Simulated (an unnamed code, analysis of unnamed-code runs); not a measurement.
## Formation energy and levels of the self-interstitial N_i (6-fold void) in AlN (P6_3mc)

Aim: at which Fermi levels does N_i (6-fold void) in AlN (P6_3mc) change its charge? The model is a cell of 72 host atoms with 1 N put in.

Calculated with the unnamed code; place-levels on PBE runs: charge-transition levels and formation energies with image-charge correction and potential alignment at the atomic sites; PAW set soft_1.

## Step 1: The structure

The cell holds 73 atoms: 36 Al and 37 N. Its edges and angles: a = 9.389 Å, b = 9.389 Å, c = 10.035 Å, α = 90.0°, β = 90.0°, γ = 120.0°. It derives from AlN (space group P6_3mc). Nearest the centre at fractional (0.667, 0.667, 0.345): N73 at 0.00 Å, N67 at 2.04 Å, Al65 at 2.04 Å, Al41 at 2.04 Å, N43 at 2.04 Å, Al33 at 2.04 Å, N35 at 2.04 Å, N68 at 2.38 Å.

Structure file:

```xyz
73
Lattice="9.3893 0.0000 0.0000 -4.6946 8.1313 0.0000 0.0000 0.0000 10.0348" Properties=species:S:1:pos:R:3 pbc="T T T"
Al    1.5649    0.9035    2.5049
Al    0.0000    1.8070    5.0136
N     1.5649    0.9035    4.4192
N     0.0000    1.8070    1.9104
Al    1.5649    0.9035    7.5223
Al    0.0000    1.8070   10.0310
N     1.5649    0.9035    9.4366
N     0.0000    1.8070    6.9279
Al    0.0000    3.6139    2.5049
Al   -1.5649    4.5174    5.0136
N     0.0000    3.6139    4.4192
N    -1.5649    4.5174    1.9104
Al    0.0000    3.6139    7.5223
Al   -1.5649    4.5174   10.0310
N     0.0000    3.6139    9.4366
N    -1.5649    4.5174    6.9279
Al   -1.5649    6.3244    2.5049
Al   -3.1298    7.2279    5.0136
N    -1.5649    6.3244    4.4192
N    -3.1298    7.2279    1.9104
Al   -1.5649    6.3244    7.5223
Al   -3.1298    7.2279   10.0310
N    -1.5649    6.3244    9.4366
N    -3.1298    7.2279    6.9279
Al    4.6946    0.9035    2.5049
Al    3.1298    1.8070    5.0136
N     4.6946    0.9035    4.4192
N     3.1298    1.8070    1.9104
Al    4.6946    0.9035    7.5223
Al    3.1298    1.8070   10.0310
N     4.6946    0.9035    9.4366
N     3.1298    1.8070    6.9279
Al    3.1298    3.6139    2.5049
Al    1.5649    4.5174    5.0136
N     3.1298    3.6139    4.4192
N     1.5649    4.5174    1.9104
Al    3.1298    3.6139    7.5223
Al    1.5649    4.5174   10.0310
N     3.1298    3.6139    9.4366
N     1.5649    4.5174    6.9279
Al    1.5649    6.3244    2.5049
Al    0.0000    7.2279    5.0136
N     1.5649    6.3244    4.4192
N     0.0000    7.2279    1.9104
Al    1.5649    6.3244    7.5223
Al    0.0000    7.2279   10.0310
N     1.5649    6.3244    9.4366
N     0.0000    7.2279    6.9279
Al    7.8244    0.9035    2.5049
Al    6.2595    1.8070    5.0136
N     7.8244    0.9035    4.4192
N     6.2595    1.8070    1.9104
Al    7.8244    0.9035    7.5223
Al    6.2595    1.8070   10.0310
N     7.8244    0.9035    9.4366
N     6.2595    1.8070    6.9279
Al    6.2595    3.6139    2.5049
Al    4.6946    4.5174    5.0136
N     6.2595    3.6139    4.4192
N     4.6946    4.5174    1.9104
Al    6.2595    3.6139    7.5223
Al    4.6946    4.5174   10.0310
N     6.2595    3.6139    9.4366
N     4.6946    4.5174    6.9279
Al    4.6946    6.3244    2.5049
Al    3.1298    7.2279    5.0136
N     4.6946    6.3244    4.4192
N     3.1298    7.2279    1.9104
Al    4.6946    6.3244    7.5223
Al    3.1298    7.2279   10.0310
N     4.6946    6.3244    9.4366
N     3.1298    7.2279    6.9279
N     3.1298    5.4209    3.4620
```

The host's dielectric constants go in as inputs: (4.49, 4.49, 4.72) for the electrons alone, (8.15, 8.15, 9.65) with the ions, computed on the host (DFPT, PBEsol, on the r2SCAN cell), and a cell off the functional's own equilibrium shifts the ionic part.

The cell's shortest repeat is 9.4 Å.

## Step 2: The runs of each charge state

Levels follow from differences of total energies between charge states, each relaxed by itself.

Random displacements of about 0.05 Å break the site symmetry at the start, so that the relaxation can reach a distorted minimum if there is one. Forces are taken at the zone centre alone. The cell holds 3 electrons more than the neutral one, with a uniform background that keeps it neutral on the whole.

The sampling was tested on the host first: at the k-points planned (1x1x1 Gamma-centred) its energy lies 0.046 eV an atom from the dense-mesh value, so the final energies take a denser sampling.

One state's input; the others differ in charge, spin, start and seed, and in occupations where the table says so.

Input file qm3.relax_smeared/input.yaml:

```yaml
crystal:
  lattice:
    - [3.12975696, 3.0e-08, 0.0]
    - [-1.5648785, 2.71044902, 0.0]
    - [0.0, 0.0, 5.0174033]
  atoms:
    - { symbol: Al, position: [0.66666667, 0.33333333, 0.49923537] }
    - { symbol: Al, position: [0.33333333, 0.66666667, 0.99923537] }
    - { symbol: "N", position: [0.66666667, 0.33333333, 0.88076463] }
    - { symbol: "N", position: [0.33333333, 0.66666667, 0.38076463] }
  supercell: [3, 3, 2]
  defects:
    - { interstitial: { symbol: "N", position: [0.666667, 0.666667, 0.345] } }
total_charge: -3
basis:
  ecutwfc: 420
  xc_grid: 2
hamiltonian:
  xc: pbe
  pseudopotentials: { kind: paw, paw: { folder: soft_1 } }
kpoints:
  mp_grid: { grid: [1, 1, 1] }
scf:
  occupations: { method: fermi_dirac, width: 0.01 }
  max_iter: 80
output:
  forces: true
  charged_corrections: { epsilon: [4.49, 4.49, 4.72], static_epsilon: [8.15, 8.15, 9.65] }
relax:
  f_tol: 0.01
  max_steps: 80
  random_displacement: { amplitude: 0.05, seed: 335 }
checkpoint:
  write: "../qm3.relax_smeared.run"
  compress: false
  write_wavefunctions: true
  write_every: 100000
```

Command:

```console
dft run input.yaml --threads 4 --pin off --max-ram 7536MiB --backend cpu --events-out ev --progress --plain --runs-dir out
```

The relaxed structure is kept and the sampling changed to a 2×2×2 shifted mesh.

The run of this state that the levels use, under PBE:

Input file qm3.point/input.yaml:

```yaml
crystal:
  checkpoint: "../qm3.relax_smeared.run"
  host: checkpoint
total_charge: -3
basis:
  ecutwfc: 420
  xc_grid: 2
hamiltonian:
  xc: pbe
  pseudopotentials: { kind: paw, paw: { folder: soft_1 } }
kpoints:
  mp_grid: { grid: [2, 2, 2], shift: [0.5, 0.5, 0.5] }
scf:
  occupations: { method: fermi_dirac, width: 0.01 }
  max_iter: 80
output:
  forces: true
  eigenvalues: true
  charged_corrections:
    epsilon: [4.49, 4.49, 4.72]
    static_epsilon: [8.15, 8.15, 9.65]
    defect_position: [0.666667, 0.666667, 0.345]
  eigenstates: { localisation: true }
  populations: true
  band_densities: [{ bands: [v1, v1] }, { bands: [c1, c1] }]
  write_density: true
  write_potential: true
  volumetric_format: npy
  elf: true
checkpoint:
  read: "../qm3.relax_smeared.run"
  write: "../qm3.point.run"
  compress: false
  write_wavefunctions: false
  write_every: 100000
```

Relaxations under PBE at the zone centre alone; times on 4 threads of Arm Neoverse V1, shared host:

```csv
charge,moment (μB),occupations,outcome,steps,largest displacement against the far atoms (Å),time
−3,0,fermi-dirac,converged,7,0.32,29 s
−3,2,fermi-dirac,converged,14,0.32,1.8 min
−2,1,fermi-dirac,converged,10,0.31,86 s
```

Single points under PBE at a 2×2×2 shifted mesh; times on 4 threads of Arm Neoverse V1, shared host:

```csv
charge,moment (μB),occupations,outcome,time
−3,0,fermi-dirac,converged,56 s
−3,2,fermi-dirac,converged,2.4 min
−2,1,fermi-dirac,converged,1.9 min
```

Distances (Å) from N73 to the nearest atoms after relaxation with PBE:

```csv
charge,moment (μB),1.,2.,3.,4.,5.,6.
−3,0,Al 1.93,Al 1.93,Al 1.93,Al 2.07,Al 2.07,Al 2.07
−3,2,Al 1.96,Al 1.97,Al 1.97,N 2.07,Al 2.10,Al 2.10
−2,1,Al 1.94,Al 1.98,Al 1.98,N 2.06,Al 2.09,Al 2.09
```

## Step 3: place-levels, PBE

A charged cell interacts with its images and the background, and its potential has another zero than the host's. place-levels removes the first by a point-charge model, screened by the static dielectric constant since the ions have relaxed around the charge, and the second by comparing potentials at atoms far from the defect.

The host is a run of the defect-free crystal in the same cutoffs, grids and k-points, so that basis and sampling errors cancel in part in the differences. Its band edges come from a run of the primitive cell that searches the zone for them. The host is run in a cell of 36 atoms on a matching mesh. Chemical potentials are energies per atom of N (N2 molecule), run with the same functional and cutoff.

Input file levels.point.yaml:

```yaml
host:
  run: host.point.run
  levels_from: { run: edges.point.run }
states: [qm3.point.run, qm3_M2.point.run, qm2_M1.point.run]
geometry_from:
  qm3.point.run: qm3.relax_smeared.run
  qm3_M2.point.run: qm3_M2.relax_smeared.run
  qm2_M1.point.run: qm2_M1.relax_smeared.run
  host.point.run: host.relax.run
chemical_potentials:
  "N":
    energy: -384.01636
    dataset: "<sha256 of the dataset>"
epsilon: [4.49, 4.49, 4.72]
static_epsilon: [8.15, 8.15, 9.65]
vertical:
  - { from: qm3.point.run, to: qm3.point_neutral.run }
  - { from: qm3_M2.point.run, to: qm3_M2.point_neutral.run }
  - { from: qm2_M1.point.run, to: qm2_M1.point_neutral.run }
```

Command:

```console
dft place-levels levels.point.yaml -- --threads 4 --pin off --max-ram 7536MiB
```

Numbers of over 12 decimals in the logs are rounded to 6 here.

The program printed:

```text
[... repeated set-up lines and file paths are left out, and long positions are rounded to six places ...]
(-2/-3) 3.265 eV above the valence edge, 0.757 eV under the conduction edge
formation energy of charge -2: +12.020 eV with the Fermi level at the valence edge
formation energy of charge -3: +15.285 eV with the Fermi level at the valence edge
vertical -3 to 0: no energy, since no alignment is typed
  the change from vertical[0].from (qm3.point.run) to vertical[0].to (qm3.point_neutral.run): by its spins about the atoms it stands at 0.639 0.694 0.389, with an rms radius of about 1.9 Å (1.3 1.3 0.7 Å across the planes of the cell's vectors); [...]
vertical -3 to 0: no energy, since no alignment is typed
  the change from vertical[1].from (qm3_M2.point.run) to vertical[1].to (qm3_M2.point_neutral.run): by its spins about the atoms it stands at 0.048 0.820 0.473, with an rms radius of about 2.6 Å (1.5 1.3 1.7 Å across the planes of the cell's vectors); [...]
vertical -2 to 0: no energy, since no alignment is typed
  the change from vertical[2].from (qm2_M1.point.run) to vertical[2].to (qm2_M1.point_neutral.run): by its potential at epsilon [4.49, 4.49, 4.72] it stands at 0.618 0.715 0.401, with an rms radius of about 2.5 Å (1.5 1.5 1.3 Å across the planes of the cell's [...]
  edges by pbe of host.levels_from (edges.point.run), its mesh sampled to repeats of 30.10 Å (the valence edge +0.198 eV and the conduction edge -0.666 eV from those of the host's own run), gap 4.021 eV; the host is sampled to repeats of 18.78 Å
  the defect's cells are sampled to repeats of 18.78 Å, like sampling
  charge -2: -33631.4277 eV with its correction of +0.764 eV, at epsilon [8.15, 8.15, 9.65], aligned at sites: +0.1395 eV, mean over 36 atomic sites at or beyond 4.69 Å from the defect at [0.6667, 0.6667, 0.3450], with +0.000000 for the charge's moments and [...]
  charge -3: -33621.2049 eV with its correction of +1.880 eV, at epsilon [8.15, 8.15, 9.65], aligned at sites: +0.1558 eV, mean over 36 atomic sites at or beyond 4.69 Å from the defect at [0.6667, 0.6667, 0.3450], with +0.000000 for the charge's moments and [...]
  charge -3: states[1] (qm3_M2.point.run) stands 2.286 eV higher, with a moment of 2.00 μB against 0.00
  of states[2] (qm2_M1.point.run): it parts from the run at its places by a charge that spreads by about 1.5 Å along one vector (1.4 Å or more is wide), by its potential at epsilon [4.49, 4.49, 4.72], taken for that of held ions (one typed too small widens [...]
  of states[0] (qm3.point.run): it parts from the run that its charge is read beside by 3 carriers, of which the mean alone is read, by the spins about the atoms: that is narrow, but one of them can be a band state's beside narrower ones, where a level is not [...]
  of states[1] (qm3_M2.point.run): it parts from the run at its places by a charge that spreads by about 1.5 Å along one vector (1.4 Å or more is wide), by the spins about the atoms, where the cell does not tell a trapped carrier from a band state. [...]
  of vertical[0].from (qm3.point.run): its displacements don't fall off away from the defect: farther atoms stand 0.049 Å off the host's places. [...]
  vertical[0].to (qm3.point_neutral.run): levels filled in part (TS 0.003 eV): its energy is of no whole electron's
  of vertical[0].to (qm3.point_neutral.run): its displacements don't fall off away from the defect: farther atoms stand 0.049 Å off the host's places. [...]
  of vertical[1].from (qm3_M2.point.run): its displacements don't fall off away from the defect: farther atoms stand 0.041 Å off the host's places. [...]
  of vertical[1].to (qm3_M2.point_neutral.run): its displacements don't fall off away from the defect: farther atoms stand 0.041 Å off the host's places. [...]
  of vertical[2].from (qm2_M1.point.run): its displacements don't fall off away from the defect: farther atoms stand 0.037 Å off the host's places. [...]
  of vertical[2].to (qm2_M1.point_neutral.run): its displacements don't fall off away from the defect: farther atoms stand 0.037 Å off the host's places. [...]
```

Elapsed: 0.56 s, on 4 threads of Arm Neoverse V1, shared host.

(Continued in part 2 of 2.)

[Logs are printed without paths, hosts, clocks, repeated set-up lines and the standing remarks that a program may print on its own settings, such as how far it seeks lower states.]

[Hosts, paths, dates, database ids (printed as entryN), source tags and the programs' standing remarks are cut or masked in the printed files.]

[Where a table of states has a column of steps, it counts the stored structures, which are thinned; the runs took as many ionic steps or more.]

[A defect's name tells the site on which it was built; relaxed atoms can leave that site.]

[For some hosts the program warned that the k-mesh of the response run may be too coarse for force constants and the static dielectric constant; such warnings are not shown here.]
